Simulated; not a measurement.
# Collinear magnetic orders of MnPd

Aim: find out whether MnPd carries moments, and which collinear order costs least.

Main program and level: unnamed code; PBE; plane-wave spin-polarised DFT, collinear, PAW, self-consistent single point; PAW set soft_1.

Report form: the programs' logs are mostly left out.

## Step 1: Set-up

It takes space group P4/mmm (No. 123, tetragonal). The conventional cell has a = 2.877 Å, b = 2.877 Å, c = 3.585 Å, α = 90.00°, β = 90.00°, γ = 90.00°. Nearest to Mn lie 8 Pd at 2.71 Å and 4 Mn at 2.88 Å. Nearest to Pd lie 8 Mn at 2.71 Å and 4 Pd at 2.88 Å. Farther neighbours are not listed.

## Step 2: Order 1, typed as ferro +

The density is converged from the given moments; the state reached depends on that start.

All moments start parallel, the simplest order.

input.yaml

```yaml
crystal:
  lattice:
    - [2.877, 0.0, 0.0]
    - [0.0, 2.877, 0.0]
    - [0.0, 0.0, 3.585]
  atoms:
    - { symbol: Mn, position: [0.0, 0.0, 0.0], spin: 3.5 }
    - { symbol: Pd, position: [0.5, 0.5, 0.5] }
magnetization:
  spin_polarized: true
kpoints:
  mp_grid: { grid: [10, 10, 10] }
hamiltonian:
  xc: pbe
  pseudopotentials: { kind: paw, paw: { folder: soft_1 } }
scf:
  occupations: { method: fermi_dirac, width: 0.05 }
  lower_state_search: "off"
checkpoint:
  write: ground.run
  compress: false
  write_wavefunctions: false
  write_every: 100000
```

Launch:

```bash
dft run input.yaml --threads 4 --pin off --max-ram 8192MiB --backend cpu --events-out ev --progress --plain --runs-dir out
```

The job ended after 3.7 s (4 threads of Intel Xeon at 2.60GHz (Ice Lake), shared host; peak memory 0.43 GiB; 9.6 s of CPU time).

Site moment by atom:

```
atom  site moment (μB)
 Mn1              3.88
 Pd2              0.36
```

The run ends ferromagnetic, with moments up to 3.88 μB.

## Step 3: Run 2 (antiferro q=(0,1/2,0) +−)

Wavevectors q are in fractions of the reciprocal vectors of the first cell as typed.

Opposed moments come next; the k mesh has the same density, so that energies compare.

This order needs a doubled cell of 4 atoms.

input.yaml, the sections that differ from step 2:

```yaml
crystal:
  lattice:
    - [2.877, 0.0, 0.0]
    - [0.0, 5.754, 0.0]
    - [0.0, 0.0, 3.585]
  atoms:
    - { symbol: Mn, position: [0.0, 0.0, 0.0], spin: 3.5 }
    - { symbol: Mn, position: [0.0, 0.5, 0.0], spin: -3.5 }
    - { symbol: Pd, position: [0.5, 0.25, 0.5] }
    - { symbol: Pd, position: [0.5, 0.75, 0.5] }
kpoints:
  mp_grid: { grid: [10, 5, 10] }
# magnetization, hamiltonian, scf, checkpoint: as in step 2
```

Run time: 3.8 s. Hardware: 4 threads; peak memory 0.62 GiB.

Site moment by atom:

```
atom  site moment (μB)
 Mn1              3.84
 Mn2             -3.84
 Pd3              0.00
 Pd4              0.00
```

The run ends antiferromagnetic, with moments up to 3.84 μB, 61.3 meV an atom below the first run in free energy.

## Step 4: Order 3, typed as antiferro q=(0,0,1/2) +−

The cell is doubled to 4 atoms to hold this order.

This run holds the same structure in another cell (b 5.754 → 2.877 Å, c 3.585 → 7.170 Å).

input.yaml, the sections that differ from step 3:

```yaml
crystal:
  lattice:
    - [2.877, 0.0, 0.0]
    - [0.0, 2.877, 0.0]
    - [0.0, 0.0, 7.17]
  atoms:
    - { symbol: Mn, position: [0.0, 0.0, 0.0], spin: 3.5 }
    - { symbol: Mn, position: [0.0, 0.0, 0.5], spin: -3.5 }
    - { symbol: Pd, position: [0.5, 0.5, 0.25] }
    - { symbol: Pd, position: [0.5, 0.5, 0.75] }
kpoints:
  mp_grid: { grid: [10, 10, 5] }
# magnetization, hamiltonian, scf, checkpoint: as in step 3
```

It took 2.3 s on 4 threads; peak memory 0.52 GiB.

Site moment by atom:

```
atom  site moment (μB)
 Mn1              3.87
 Mn2             -3.87
 Pd3              0.00
 Pd4              0.00
```

The run ends antiferromagnetic, with moments up to 3.87 μB, 9.50 meV an atom above the first run in free energy.

## Step 5: Start 4: antiferro q=(1/2,1/2,1/2) +−

This order needs a doubled cell of 4 atoms.

This run holds the same structure in another cell (a 2.877 → 5.754 Å, b 2.877 → 4.069 Å, c 7.170 → 4.597 Å, α 90.0 → 63.7°, β 90.0 → 51.3°, γ 90.0 → 45.0°).

input.yaml, the sections that differ from step 4:

```yaml
crystal:
  lattice:
    - [5.754, 0.0, 0.0]
    - [2.877, 2.877, 0.0]
    - [2.877, 0.0, 3.585]
  atoms:
    - { symbol: Mn, position: [0.0, 0.0, 0.0], spin: 3.5 }
    - { symbol: Mn, position: [0.5, 0.0, 0.0], spin: -3.5 }
    - { symbol: Pd, position: [0.75, 0.5, 0.5] }
    - { symbol: Pd, position: [0.25, 0.5, 0.5] }
kpoints:
  mp_grid: { grid: [5, 10, 10] }
# magnetization, hamiltonian, scf, checkpoint: as in step 4
```

Run time: 2.9 s. Hardware: 4 threads; peak memory 0.54 GiB.

The run ends antiferromagnetic, with moments up to 3.82 μB, 86.5 meV an atom below the first run in free energy.

## Step 6: Run 5 (antiferro q=(1/2,1/2,0) +−)

This order needs a doubled cell of 4 atoms.

This run holds the same structure in another cell (c 4.597 → 3.585 Å, α 63.7 → 90.0°, β 51.3 → 90.0°).

input.yaml, the sections that differ from step 5:

```yaml
crystal:
  lattice:
    - [5.754, 0.0, 0.0]
    - [2.877, 2.877, 0.0]
    - [0.0, 0.0, 3.585]
  atoms:
    - { symbol: Mn, position: [0.0, 0.0, 0.0], spin: 3.5 }
    - { symbol: Mn, position: [0.5, 0.0, 0.0], spin: -3.5 }
    - { symbol: Pd, position: [0.0, 0.5, 0.5] }
    - { symbol: Pd, position: [0.5, 0.5, 0.5] }
# magnetization, kpoints, hamiltonian, scf, checkpoint: as in step 5
```

Run time: 3.1 s. Hardware: 4 threads; peak memory 0.53 GiB; 11 s of CPU time.

The run ends antiferromagnetic, with moments up to 3.84 μB, 136 meV an atom below the first run in free energy.

## Step 7: Order 6, typed as antiferro q=(0,1/2,1/2) +−

The cell is doubled to 4 atoms to hold this order.

This run holds the same structure in another cell (a 5.754 → 2.877 Å, b 4.069 → 5.754 Å, c 3.585 → 4.597 Å, α 90.0 → 51.3°, γ 45.0 → 90.0°).

input.yaml, the sections that differ from step 6:

```yaml
crystal:
  lattice:
    - [2.877, 0.0, 0.0]
    - [0.0, 5.754, 0.0]
    - [0.0, 2.877, 3.585]
  atoms:
    - { symbol: Mn, position: [0.0, 0.0, 0.0], spin: 3.5 }
    - { symbol: Mn, position: [0.0, 0.5, 0.0], spin: -3.5 }
    - { symbol: Pd, position: [0.5, 0.0, 0.5] }
    - { symbol: Pd, position: [0.5, 0.5, 0.5] }
kpoints:
  mp_grid: { grid: [10, 5, 10] }
# magnetization, hamiltonian, scf, checkpoint: as in step 6
```

Wall time 4.3 s (4 threads); peak memory 0.63 GiB.

The run ends antiferromagnetic, with moments up to 3.86 μB, 4.63 meV an atom below the first run in free energy.

## Step 8: Ranking

Lowest of the starts tried; no proof of the ground state. Ranking, by row:

```
                 typed order        final state  order kept  energy over the lowest (meV an atom)  energy (meV a magnetic atom)  largest moment (μB)  net moment (μB a cell)  atoms
  antiferro q=(1/2,1/2,0) +-  antiferromagnetic         yes                                     0                             0                3.838                       0      4
antiferro q=(1/2,1/2,1/2) +-  antiferromagnetic         yes                                 49.51                         99.02                3.818                       0      4
    antiferro q=(0,1/2,0) +-  antiferromagnetic         yes                                 74.66                         149.3                3.837                       0      4
  antiferro q=(0,1/2,1/2) +-  antiferromagnetic         yes                                 131.4                         262.7                3.855                       0      4
                     ferro +      ferromagnetic         yes                                   136                           272                3.878                   4.339      2
    antiferro q=(0,0,1/2) +-  antiferromagnetic         yes                                 145.5                           291                3.871                       0      4
```

## Step 9: Do the couplings give these energies?

Couplings from a run on the lowest state (constrained moments), the nearest shells, then any above a tenth of the largest J:

```
 pair  distance (Å)  mean J (meV)  range within the shell (meV)
Mn–Mn          2.88         -24.1                             0
Mn–Mn          3.58          11.8                             0
Mn–Mn          4.07          3.68                             0
Mn–Mn          4.60         -3.29                             0
Mn–Mn          5.42         -2.72                             0
Mn–Mn          5.75          3.06                             0
Mn–Mn          6.43         0.217                             0
Mn–Mn          6.78         0.914                             0
```

With E = −Σ J e·e over ordered pairs, summed pair by pair out to 11.13 Å, the orders cost (meV a magnetic atom):

```
                 typed order  self-consistent  from the couplings
  antiferro q=(1/2,1/2,0) +-              0.0                 0.0
antiferro q=(1/2,1/2,1/2) +-             99.0                73.8
    antiferro q=(0,1/2,0) +-            149.3               118.1
  antiferro q=(0,1/2,1/2) +-            262.7               217.2
                     ferro +            272.0               245.6
    antiferro q=(0,0,1/2) +-            291.0               215.6
```

## Step 10: Outcome

```json
{
 "lowest state found": "antiferromagnetic (typed antiferro q=(1/2,1/2,0) +−)",
 "largest site moment in that state": "3.84 μB",
 "net moment a cell in that state": "0 μB",
 "next state": "antiferromagnetic, 99.0 meV a magnetic atom higher"
}
```

In words: Of the runs that finished, the antiferromagnetic state from the start «antiferro q=(1/2,1/2,0) +−» lies lowest, with moments up to 3.84 μB, 99 meV a magnetic atom below the next, another antiferromagnetic state. The moments on Mn change by no more than 2 % between the orders, so they keep their size. The couplings rank the orders otherwise than the self-consistent runs; why was not tested.

To bear in mind: Only free energies at a smearing of 0.05 eV are compared; with states at the Fermi level the differences shift at zero width. Only 6 distinct collinear end states were compared; further patterns, canted and longer-period orders are not in the ranking. The cell is a database entry; whether it is the phase that this substance takes at low temperature was not checked, so the results belong to this structure alone. The program's own search for lower states was off in the run that this rests on.

[Logs and program files are shortened in this print: banners, set-up blocks, solver, clock and traceback lines can be left out without a mark of their own.]

[Logs are printed without paths, hosts, clocks, repeated set-up lines and the standing remarks that a program may print on its own settings, such as how far it seeks lower states.]

[Hosts, paths, dates, database ids (printed as entryN), source tags and the programs' standing remarks are cut or masked in the printed files.]

[Where a cell is said to come from a database of computed structures, the database is the Materials Project.]
